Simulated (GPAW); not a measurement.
**Cu2Se (Berzelianite, F-43m): the Cu K absorption edge**

What does one-electron theory with a core hole give for the Cu K edge of Cu2Se (Berzelianite, F-43m)?

Calculated with GPAW 26.7.0; X-ray absorption from dipole matrix elements to empty bands, plane-wave PAW PBE.

The database entry behind the starting cell is an old determination (1945), so it need not match the best structure at ambient conditions.

## 1. The structure

The structure is cubic, space group F-43m (No. 216). Conventional cell: a = 5.840 Å, b = 5.840 Å, c = 5.840 Å, α = 90.00°, β = 90.00°, γ = 90.00°. Nearest to Se lie 10 Cu at 2.53 to 2.92 Å. Cu has 4 Cu at 2.53 Å and 6 Se at 2.92 Å nearest. Nearest to Cu lie 4 Se at 2.53 Å and 4 Cu at 2.53 Å. Farther neighbours and most contacts between anions are not listed.

## 2. The field without a hole

The ground state comes first: it tells whether the system has a gap, which decides how the excited electron is treated.

scf.py reads:

```python
import numpy as np
from ase import Atoms
from ase.parallel import parprint, paropen
from gpaw import GPAW, PW, FermiDirac, Mixer, MixerDif, setup_paths
from gpaw.test import gen
setup_paths.insert(0, '.')
gen('Cu', name='nch1s', xcname='PBE', corehole=(1, 0, 0), write_xml=True)
from gpaw.mpi import world
world.barrier()

atoms = Atoms('SeCu2',
    cell=[[0, 2.92, 2.92],
     [2.92, 0, 2.92],
     [2.92, 2.92, 0]],
    scaled_positions=[[0, 0, 0],
     [0.5, 0.5, 0.5],
     [0.75, 0.75, 0.75]],
    pbc=True)
atoms.calc = calc = GPAW(legacy_gpaw=True, mode=PW(430), xc='PBE', setups={1: 'nch1s'},
    kpts={'size': (7, 7, 7), 'gamma': True}, occupations=FermiDirac(0.05),
    charge=0, mixer=Mixer(0.1, 5, 50), maxiter=150,
    convergence={'density': 0.0001}, txt='scf.txt')
energy = atoms.get_potential_energy() + calc.get_reference_energy()
ef = calc.get_fermi_level()
out = dict(energy=energy, fermi=ef, forces=atoms.get_forces().tolist())
parprint(f'all-electron energy {energy:.4f} eV, Fermi level {ef:.4f} eV')
ev = np.array([[calc.get_eigenvalues(k, s) for k in range(len(calc.get_ibz_k_points()))] for s in range(calc.get_number_of_spins())])
out['homo'], out['lumo'], out['counts'] = ev[ev < ef].max(), ev[ev > ef].min(), sorted(set((ev < ef).sum((0, 2)).tolist()))
out['filled'] = (ev[:, 0] < ef).sum(1).tolist()
import json
with paropen('out.json', 'w') as f:
    json.dump(out, f)
```

Launch:

```sh
> OMP_NUM_THREADS=1 mpirun -n 4 gpaw python scf.py
```

Numbers of over 12 decimals in the logs are rounded to 6 here.

The log of the run:

```text
Input parameters:
  convergence: {density: 0.0001}
  kpts: {gamma: True,
         size: (7, 7, 7)}
  maxiter: 150
  mixer: {backend: pulay,
          beta: 0.1,
          method: separate,
          nmaxold: 5,
          weight: 50}
  mode: {ecut: 430.0,
         name: pw}
  occupations: {fixmagmom: False,
                name: fermi-dirac,
                width: 0.05}
  setups: {1: nch1s}
  xc: PBE

Initialize ...

[... PAW data sets ...]

Reference energy: -156146.436486  # eV

Spin-paired calculation

[... convergence settings ...]
Symmetries present (total): 24
  [... symmetry matrices ...]

343 k-points: 7 x 7 x 7 Monkhorst-Pack grid
20 k-points in the irreducible part of the Brillouin zone
       k-points in crystal coordinates                weights
   0:     0.00000000    0.00000000    0.00000000          1/343
   1:     0.14285714    0.14285714    0.00000000          6/343
   2:     0.14285714    0.14285714    0.14285714          8/343
   3:     0.28571429    0.14285714    0.14285714         12/343
   4:     0.28571429    0.28571429    0.00000000          6/343
   5:     0.28571429    0.28571429    0.14285714         24/343
   6:     0.28571429    0.28571429    0.28571429          8/343
   7:     0.42857143   -0.28571429   -0.28571429         12/343
   8:     0.42857143    0.28571429   -0.42857143         48/343
   9:     0.42857143    0.28571429   -0.28571429         24/343
          ...
  19:     0.42857143    0.42857143    0.42857143          8/343

Wave functions: Plane wave expansion
  Cutoff energy: 430.000 eV
  Number of coefficients (min, max): 965, 1018
  Pulay-stress correction: 0.000000 eV/Ang^3 (de/decut=0.000000)
  Using FFTW library
  Wavefunction extrapolation:
    Improved wavefunction reuse through dual PAW basis

Occupation numbers: Fermi-Dirac:
  width: 0.0500  # eV

Eigensolver
   Davidson(niter=2)

Densities:
  Coarse grid: 20*20*20 grid
  Fine grid: 40*40*40 grid
  Total Charge: 0.000000

Density mixing:
  Method: separate
  Backend: pulay
  Linear mixing parameter: 0.1
  old densities: 5
  Width of damping distribution: 1.1
  Damping of long wavelength oscillations: 50

[... Hamiltonian set-up ...]
Number of atoms: 3
Number of atomic orbitals: 22
Number of bands in calculation: 21
Number of valence electrons: 28
Bands to converge: occupied

... initialized

Initializing position-dependent things.

Density initialized from atomic densities
Creating initial wave functions:
  21 bands from LCAO basis set

                     Cu

                Cu

       Se

Atomic positions and initial magnetic moments

Positions:
   0 Se     0.000000    0.000000    0.000000    ( 0.0000,  0.0000,  0.0000)
   1 Cu     2.920000    2.920000    2.920000    ( 0.0000,  0.0000,  0.0000)
   2 Cu     4.380000    4.380000    4.380000    ( 0.0000,  0.0000,  0.0000)

Unit cell:
           periodic     x           y           z      points  spacing
  1. axis:    yes    0.000000    2.920000    2.920000    20     0.1686
  2. axis:    yes    2.920000    0.000000    2.920000    20     0.1686
  3. axis:    yes    2.920000    2.920000    0.000000    20     0.1686

  Lengths:   4.129504   4.129504   4.129504
  Angles:   60.000000  60.000000  60.000000

Effective grid spacing dv^(1/3) = 0.1839

iter:   1   -11.725975
iter:   2   -10.827912   -1.72  -1.34
iter:   3   -10.603145   -1.76  -1.52
iter:   4   -10.590728   -2.63  -1.67
iter:   5   -10.579290   -3.31  -1.96
iter:   6   -10.578124c  -4.01  -2.89
iter:   7   -10.578696c  -3.88  -2.91
iter:   8   -10.577911c  -4.25  -3.11
iter:   9   -10.577930c  -5.78  -3.78
iter:  10   -10.577910c  -6.55  -3.93
iter:  11   -10.577890c  -6.00  -4.00
iter:  12   -10.577890c  -7.47c -4.39c

Converged after 12 iterations.

Dipole moment: (2.318271, 2.318271, 2.318271) |e|*Ang

Energy contributions relative to reference atoms: (reference = -156146.436486)

Kinetic:        -10.343103
Potential:       +6.751301
External:        +0.000000
XC:              -7.224887
Entropy (-ST):   -0.005085
Local:           +0.241342
SIC:             +0.000000
--------------------------
Free energy:    -10.580433
Extrapolated:   -10.577890

Showing only first 2 kpts
 Kpt  Band  Eigenvalues  Occupancy
  0    12      6.53939    1.97650
  0    13      6.53939    1.97649
  0    14      6.53939    1.97649
  0    15     12.12744    0.00000

  1    12      6.30971    1.99976
  1    13      6.30971    1.99976
  1    14      7.57218    0.00000
  1    15     10.90904    0.00000

Fermi level: 6.76099

No gap
No difference between direct/indirect transitions

Forces in eV/Ang:
  0 Se    0.00000    0.00000    0.00000
  1 Cu    0.00000   -0.00000    0.00000
  2 Cu    0.00000   -0.00000   -0.00000
Scalar-relativistic atomic PBE calculation for Cu (Copper, Z=29)
Core hole in 1s state (1s occupation: 2.0)
600 radial gridpoints.
|------------------------------------------------|
|------------------------------------------------|
[... the atom generator's iteration count ...]

Energy contributions:
-------------------------
Kinetic:    +1678.611141
XC:           -67.527614
Potential:  -3265.591404
-------------------------
Total:      -1654.507877

state      eigenvalue         ekin         rmax
-----------------------------------------------
1s^2.0 :  -325.121997   419.986041        0.034
2s^2.0 :   -39.032692    78.951233        0.197
2p^6.0 :   -33.699602    76.932155        0.158
3s^2.0 :    -4.213622    17.275202        0.613
3p^6.0 :    -2.651474    15.140742        0.619
3d^10.0:    -0.185175     9.262459        0.603
4s^1.0 :    -0.169359     1.124220        2.272
4p^0.0 :    -0.025646     0.342859        3.660
-----------------------------------------------
(units: Bohr and Hartree)

Generating PAW setup
Kinetic energy of the core from tauc = 1599.969938459646
Cutoffs:
rc(s)=2.200
rc(p)=2.200
rc(d)=2.000
rc(vbar)=1.800
rc(comp)=2.000
rc(nct)=2.200

Kinetic energy of the core states: 1584.862336
Charge: 0.0
Core electrons: 18.0
Valence electrons: 11.0
Pseudo-core charge: 0.379143
Shape function alpha=2.500
Pseudo-electron charge 4.194501
state    eigenvalue         norm
--------------------------------
4s(1) :    -0.169359     1.055123
*s    :     0.830641
4p(0) :    -0.025646     1.001365
*p    :     0.974354
3d(10):    -0.185175     0.276023
*d    :     0.814825
--------------------------------

Diagonalizing with gridspacing h=0.050

state   all-electron     PAW
-------------------------------
4s:      -0.169359    -0.169444
4p:      -0.025646    -0.025509
3d:      -0.185175    -0.185614
*f:                    0.070264
-------------------------------
all-electron energy -156157.0144 eV, Fermi level 6.7610 eV
```

The job ended after 5.4 s (4 MPI ranks of Arm Neoverse V2, shared host; peak memory 0.17 GiB).

The mesh shows no gap, so the system is treated as a metal and the core electron is put at the Fermi level (neutral cell).

## 3. Spectrum without a core hole, Cu atom 2

This cheap baseline ignores the attraction of the hole: it shows the absorber's empty states as they are in the ground state. The data set with a hole of occupation 0 only carries the core orbital.

The absorber has 4 Cu at 2.53 Å and 6 Se at 2.92 Å (10-fold, site symmetry -43m).

xas.py reads:

```python
import numpy as np
from ase import Atoms
from ase.parallel import parprint, paropen
from gpaw import GPAW, PW, FermiDirac, Mixer, MixerDif, setup_paths
from gpaw.test import gen
setup_paths.insert(0, '.')
gen('Cu', name='nch1s', xcname='PBE', corehole=(1, 0, 0), write_xml=True)
from gpaw.mpi import world
world.barrier()

atoms = Atoms('SeCu2',
    cell=[[0, 2.92, 2.92],
     [2.92, 0, 2.92],
     [2.92, 2.92, 0]],
    scaled_positions=[[0, 0, 0],
     [0.5, 0.5, 0.5],
     [0.75, 0.75, 0.75]],
    pbc=True)
atoms.calc = calc = GPAW(legacy_gpaw=True, mode=PW(430), xc='PBE', setups={1: 'nch1s'},
    kpts={'size': (10, 10, 10), 'gamma': True}, occupations=FermiDirac(0.1),
    charge=0, mixer=Mixer(0.1, 5, 50), maxiter=150,
    convergence={'density': 0.0001}, txt='scf.txt')
energy = atoms.get_potential_energy() + calc.get_reference_energy()
ef = calc.get_fermi_level()
out = dict(energy=energy, fermi=ef, forces=atoms.get_forces().tolist())
parprint(f'all-electron energy {energy:.4f} eV, Fermi level {ef:.4f} eV')
ev = np.array([[calc.get_eigenvalues(k, s) for k in range(len(calc.get_ibz_k_points()))] for s in range(calc.get_number_of_spins())])
out['homo'], out['lumo'], out['counts'] = ev[ev < ef].max(), ev[ev > ef].min(), sorted(set((ev < ef).sum((0, 2)).tolist()))
out['filled'] = (ev[:, 0] < ef).sum(1).tolist()

from ase.units import Ha
from gpaw.xas import dipole_matrix_elements
nb = int(calc.get_number_of_electrons() / 2) + 33
top = nb
nscf = calc.fixed_density(kpts={'size': (8, 8, 8), 'gamma': True},
    convergence={'eigenstates': 1.0}, txt='nscf.txt')
nscf.diagonalize_full_hamiltonian(nbands=nb)
cell = atoms.cell.array
ops = [cell.T @ U.T @ np.linalg.inv(cell.T) for U in nscf.wfs.kd.symmetry.op_scc]
E = np.arange(-25, 34, 0.1)
fwhm = np.interp(E, [4, 25], [1.55, 3.5])
Y, X, zero, highest = 0, 0, 1e9, 1e9
for spin in range(nscf.get_number_of_spins()):
    wfs = nscf.wfs
    A = dipole_matrix_elements(wfs.setups[1])
    eps = np.zeros((wfs.kd.nibzkpts, nb))
    d = np.zeros((3, A.shape[1], wfs.kd.nibzkpts, nb), complex)
    for kpt in wfs.kpt_u:
        if kpt.s == spin and 1 in kpt.P_ani:
            eps[kpt.k] = kpt.eps_n * Ha
            d[:, :, kpt.k] = (kpt.weight * wfs.nspins / 2) ** 0.5 * np.inner(A, kpt.P_ani[1])
    world.sum(eps)
    world.sum(d)
    T = np.einsum('amkn,bmkn->abkn', d, d.conj()).real
    T = sum(np.einsum('ai,ijkn,bj->abkn', R, T, R) for R in ops) / len(ops)
    empty = eps > ef
    zero, highest = min(zero, eps[empty].min()), min(highest, eps[:, top - 1].min())
    lines = [(eps, T, empty)] if spin == 0 else lines + [(eps, T, empty)]
for eps, T, empty in lines:
    f = np.einsum('aakn->akn', T).reshape(3, -1)
    x = eps.ravel() - zero
    w = np.interp(x, E, fwhm) / 2.35482
    g = np.exp(-0.5 * ((E[:, None] - x) / w) ** 2) / (w * (2 * np.pi) ** 0.5)
    Y = Y + (f * empty.ravel()) @ g.T
    X = X + (f * ~empty.ravel()) @ g.T
out.update(E=E.round(2).tolist(), xas=Y.tolist(), xes=X.tolist(), zero=zero, valid=highest - zero, nk=len(eps), nb=nb)
for i in range(0, len(E), 10):
    parprint(f'{E[i]:7.2f}', *(f'{v:10.3e}' for v in Y[:, i]))
import json
with paropen('out.json', 'w') as f:
    json.dump(out, f)
```

Launch:

```sh
> OMP_NUM_THREADS=1 mpirun -n 4 gpaw python xas.py
```

The log of the run:

```text
Input parameters:
  convergence: {density: 0.0001}
  kpts: {gamma: True,
         size: (10, 10, 10)}
  maxiter: 150
  mixer: {backend: pulay,
          beta: 0.1,
          method: separate,
          nmaxold: 5,
          weight: 50}
  mode: {ecut: 430.0,
         name: pw}
  occupations: {fixmagmom: False,
                name: fermi-dirac,
                width: 0.1}
  setups: {1: nch1s}
  xc: PBE

Initialize ...

[...]
*d    :     0.814825
--------------------------------

Diagonalizing with gridspacing h=0.050

state   all-electron     PAW
-------------------------------
4s:      -0.169359    -0.169444
4p:      -0.025646    -0.025509
3d:      -0.185175    -0.185614
*f:                    0.070264
-------------------------------
all-electron energy -156157.0210 eV, Fermi level 6.8372 eV
[...]
32.00  1.877e-07  1.877e-07  1.877e-07
  33.00  1.790e-07  1.790e-07  1.790e-07
[key lines of the parts left out:]
Converged after 11 iterations.
Dipole moment: (2.318704, 2.318704, 2.318704) |e|*Ang
Free energy:    -10.592750
Fermi level: 6.83717
```

It took 24 s on 4 MPI ranks; peak memory 0.31 GiB; 94 s of CPU time.

The Cu K spectrum, Cu atom 2, no core hole (energy from the lowest empty level; intensity scaled to a mean of 1 over the first 20 eV):

```csv
E (eV),intensity
-2.0,0.00
-1.4,0.00
-0.8,0.01
-0.2,0.05
0.4,0.15
1.0,0.31
1.6,0.42
2.2,0.45
2.8,0.54
3.4,0.75
4.0,1.08
4.6,1.38
5.2,1.41
5.8,1.23
6.4,1.13
7.0,1.19
7.6,1.23
8.2,1.15
8.8,1.01
9.4,0.93
10.0,0.94
10.6,0.97
11.2,0.97
11.8,0.92
12.4,0.88
13.0,0.88
13.6,0.90
14.2,0.93
14.8,0.96
15.4,1.03
16.0,1.11
16.6,1.19
17.2,1.24
17.8,1.30
18.4,1.39
19.0,1.49
19.6,1.53
20.2,1.47
20.8,1.32
21.4,1.14
22.0,0.99
22.6,0.90
23.2,0.87
23.8,0.87
24.4,0.88
25.0,0.91
25.6,0.95
26.2,0.99
26.8,1.03
27.4,1.07
28.0,1.10
28.6,1.12
29.2,1.14
29.8,1.17
30.4,1.18
31.0,1.18
31.6,1.16
```

Main maxima below 30 eV (height): 5.0 eV (1.44), 7.6 eV (1.23), 10.8 eV (0.98) and 19.6 eV (1.53). A K edge sees empty p states on the absorber.

The same matrix elements for filled bands give the Cu K emission of Cu atom 2 (ground-state approximation; energy from the lowest empty level, largest value 1):

```csv
E (eV),emission
-24.00,0.00
-23.25,0.00
-22.50,0.00
-21.75,0.00
-21.00,0.00
-20.25,0.00
-19.50,0.00
-18.75,0.00
-18.00,0.00
-17.25,0.00
-16.50,0.00
-15.75,0.00
-15.00,0.02
-14.25,0.08
-13.50,0.10
-12.75,0.04
-12.00,0.00
-11.25,0.00
-10.50,0.00
-9.75,0.00
-9.00,0.00
-8.25,0.01
-7.50,0.08
-6.75,0.35
-6.00,0.59
-5.25,0.82
-4.50,0.96
-3.75,0.93
-3.00,0.99
-2.25,0.78
-1.50,0.74
-0.75,0.57
0.00,0.20
0.75,0.03
1.50,0.00
2.25,0.00
3.00,0.00
```

Emission maxima: -13.8 eV (0.11) and -3.2 eV (1.00).

## 4. Spectrum without a core hole, Cu atom 3

This cheap baseline ignores the attraction of the hole: it shows the absorber's empty states as they are in the ground state. The data set with a hole of occupation 0 only carries the core orbital.

The absorber has 1 Cu at 2.53 Å, 3 Se at 2.53 Å, 2 Cu at 2.53 Å, 1 Se at 2.53 Å and 1 Cu at 2.53 Å (cubic, site symmetry -43m).

Changes to xas.py since step 3:

```diff
@@ -18,3 +18,3 @@
     pbc=True)
-atoms.calc = calc = GPAW(legacy_gpaw=True, mode=PW(430), xc='PBE', setups={1: 'nch1s'},
+atoms.calc = calc = GPAW(legacy_gpaw=True, mode=PW(430), xc='PBE', setups={2: 'nch1s'},
     kpts={'size': (10, 10, 10), 'gamma': True}, occupations=FermiDirac(0.1),
@@ -44,3 +44,3 @@
     wfs = nscf.wfs
-    A = dipole_matrix_elements(wfs.setups[1])
+    A = dipole_matrix_elements(wfs.setups[2])
     eps = np.zeros((wfs.kd.nibzkpts, nb))
@@ -48,5 +48,5 @@
     for kpt in wfs.kpt_u:
-        if kpt.s == spin and 1 in kpt.P_ani:
+        if kpt.s == spin and 2 in kpt.P_ani:
             eps[kpt.k] = kpt.eps_n * Ha
-            d[:, :, kpt.k] = (kpt.weight * wfs.nspins / 2) ** 0.5 * np.inner(A, kpt.P_ani[1])
+            d[:, :, kpt.k] = (kpt.weight * wfs.nspins / 2) ** 0.5 * np.inner(A, kpt.P_ani[2])
     world.sum(eps)
```

The log of the run:

```text
Input parameters:
  convergence: {density: 0.0001}
  kpts: {gamma: True,
         size: (10, 10, 10)}
  maxiter: 150
  mixer: {backend: pulay,
          beta: 0.1,
          method: separate,
          nmaxold: 5,
          weight: 50}
  mode: {ecut: 430.0,
         name: pw}
  occupations: {fixmagmom: False,
                name: fermi-dirac,
                width: 0.1}
  setups: {2: nch1s}
  xc: PBE

Initialize ...

[...]
*d    :     0.814825
--------------------------------

Diagonalizing with gridspacing h=0.050

state   all-electron     PAW
-------------------------------
4s:      -0.169359    -0.169444
4p:      -0.025646    -0.025509
3d:      -0.185175    -0.185614
*f:                    0.070264
-------------------------------
all-electron energy -156157.0210 eV, Fermi level 6.8372 eV
[...]
32.00  1.726e-07  1.726e-07  1.726e-07
  33.00  1.644e-07  1.644e-07  1.644e-07
[key lines of the parts left out:]
Converged after 11 iterations.
Dipole moment: (2.318704, 2.318704, 2.318704) |e|*Ang
Free energy:    -10.592750
Fermi level: 6.83717
```

Run time: 25 s. Hardware: 4 MPI ranks; peak memory 0.31 GiB; 98 s of CPU time.

The Cu K spectrum, Cu atom 3, no core hole (energy from the lowest empty level; intensity scaled to a mean of 1 over the first 20 eV):

```csv
E (eV),intensity
-2.0,0.00
-1.0,0.01
0.0,0.10
1.0,0.31
2.0,0.34
3.0,0.38
4.0,0.84
5.0,1.26
6.0,0.84
7.0,0.75
8.0,0.91
9.0,0.79
10.0,0.93
11.0,1.35
12.0,1.59
13.0,1.46
14.0,1.24
15.0,1.14
16.0,1.23
17.0,1.36
18.0,1.33
19.0,1.22
20.0,1.13
21.0,1.06
22.0,1.04
23.0,1.05
24.0,1.06
25.0,1.08
26.0,1.11
27.0,1.13
28.0,1.10
29.0,1.06
30.0,1.06
31.0,1.08
32.0,1.06
```

Main maxima below 30 eV (height): 1.6 eV (0.36), 5.0 eV (1.26), 8.0 eV (0.91), 12.0 eV (1.59), 17.4 eV (1.38) and 26.8 eV (1.13). 

The same matrix elements for filled bands give the Cu K emission of Cu atom 3 (ground-state approximation; energy from the lowest empty level, largest value 1):

```csv
E (eV),emission
-24.00,0.00
-23.25,0.00
-22.50,0.00
-21.75,0.00
-21.00,0.00
-20.25,0.00
-19.50,0.00
-18.75,0.00
-18.00,0.00
-17.25,0.00
-16.50,0.00
-15.75,0.00
-15.00,0.02
-14.25,0.11
-13.50,0.16
-12.75,0.07
-12.00,0.01
-11.25,0.00
-10.50,0.00
-9.75,0.00
-9.00,0.00
-8.25,0.01
-7.50,0.07
-6.75,0.21
-6.00,0.36
-5.25,0.69
-4.50,0.89
-3.75,0.80
-3.00,0.99
-2.25,0.80
-1.50,0.49
-0.75,0.37
0.00,0.17
0.75,0.03
1.50,0.00
2.25,0.00
3.00,0.00
```

Emission maxima: -13.6 eV (0.16), -4.6 eV (0.90) and -2.8 eV (1.00).

## 5. Reference energy of the supercell

The photon energy needs a difference of total energies, so the cell and mesh of the coming hole run are first run without a hole.

Changes to scf.py since step 2:

```diff
@@ -10,12 +10,27 @@
 
-atoms = Atoms('SeCu2',
-    cell=[[0, 2.92, 2.92],
-     [2.92, 0, 2.92],
-     [2.92, 2.92, 0]],
+atoms = Atoms('Se6Cu12',
+    cell=[[2.92, 5.84, 2.92],
+     [5.84, -2.92, -2.92],
+     [2.92, 2.92, -5.84]],
     scaled_positions=[[0, 0, 0],
+     [0.5, 0.16666667, 0.16666667],
+     [0, 0.33333333, 0.33333333],
      [0.5, 0.5, 0.5],
-     [0.75, 0.75, 0.75]],
+     [0, 0.66666667, 0.66666667],
+     [0.5, 0.83333333, 0.83333333],
+     [0.75, 0.25, 0.75],
+     [0.25, 0.41666667, 0.91666667],
+     [0.75, 0.58333333, 0.08333333],
+     [0.25, 0.75, 0.25],
+     [0.75, 0.91666667, 0.41666667],
+     [0.25, 0.08333333, 0.58333333],
+     [0.125, 0.375, 0.625],
+     [0.625, 0.54166667, 0.79166667],
+     [0.125, 0.70833333, 0.95833333],
+     [0.625, 0.875, 0.125],
+     [0.125, 0.04166667, 0.29166667],
+     [0.625, 0.20833333, 0.45833333]],
     pbc=True)
-atoms.calc = calc = GPAW(legacy_gpaw=True, mode=PW(430), xc='PBE', setups={1: 'nch1s'},
-    kpts={'size': (7, 7, 7), 'gamma': True}, occupations=FermiDirac(0.05),
+atoms.calc = calc = GPAW(legacy_gpaw=True, mode=PW(430), xc='PBE', setups={6: 'nch1s'},
+    kpts={'size': (4, 4, 4), 'gamma': True}, occupations=FermiDirac(0.1),
     charge=0, mixer=Mixer(0.1, 5, 50), maxiter=150,
```

Launch:

```sh
> OMP_NUM_THREADS=1 mpirun -n 4 gpaw python scf.py
```

The log of the run:

```text
Input parameters:
  convergence: {density: 0.0001}
  kpts: {gamma: True,
         size: (4, 4, 4)}
  maxiter: 150
  mixer: {backend: pulay,
          beta: 0.1,
          method: separate,
          nmaxold: 5,
          weight: 50}
  mode: {ecut: 430.0,
         name: pw}
  occupations: {fixmagmom: False,
                name: fermi-dirac,
                width: 0.1}
  setups: {6: nch1s}
  xc: PBE

Initialize ...

[...]
*s    :     0.830641
4p(0) :    -0.025646     1.001365
*p    :     0.974354
3d(10):    -0.185175     0.276023
*d    :     0.814825
--------------------------------

Diagonalizing with gridspacing h=0.050

state   all-electron     PAW
-------------------------------
4s:      -0.169359    -0.169444
4p:      -0.025646    -0.025509
3d:      -0.185175    -0.185614
*f:                    0.070264
-------------------------------
all-electron energy -936942.1294 eV, Fermi level 6.8435 eV
[key lines of the parts left out:]
Converged after 15 iterations.
Dipole moment: (-4.906351, -4.097680, -4.906351) |e|*Ang
Free energy:    -63.556464
Fermi level: 6.84347
```

The job ended after 2 min (4 MPI ranks; peak memory 0.42 GiB; 7.8 min of CPU time).

Reference energy: -936942.129 eV with the cores included.

(Part 1 of 3 ends here.)

[Banner, clock and machine lines of the logs are left out without a mark of their own.]

[Logs are printed without paths, hosts, clocks, repeated set-up lines and the standing remarks that a program may print on its own settings, such as how far it seeks lower states.]

[Hosts, paths, dates, database ids (printed as entryN), source tags and the programs' standing remarks are cut or masked in the printed files.]

[Lists of maxima count a maximum above −3 eV only where it reaches 4 % of the highest in the window and stands out from its surroundings by 2 % of it (1.5 % where it reaches 55 %); shoulders and weaker maxima are passed over, and of the rest the first, up to two pre-edge ones and the few strongest are named.]
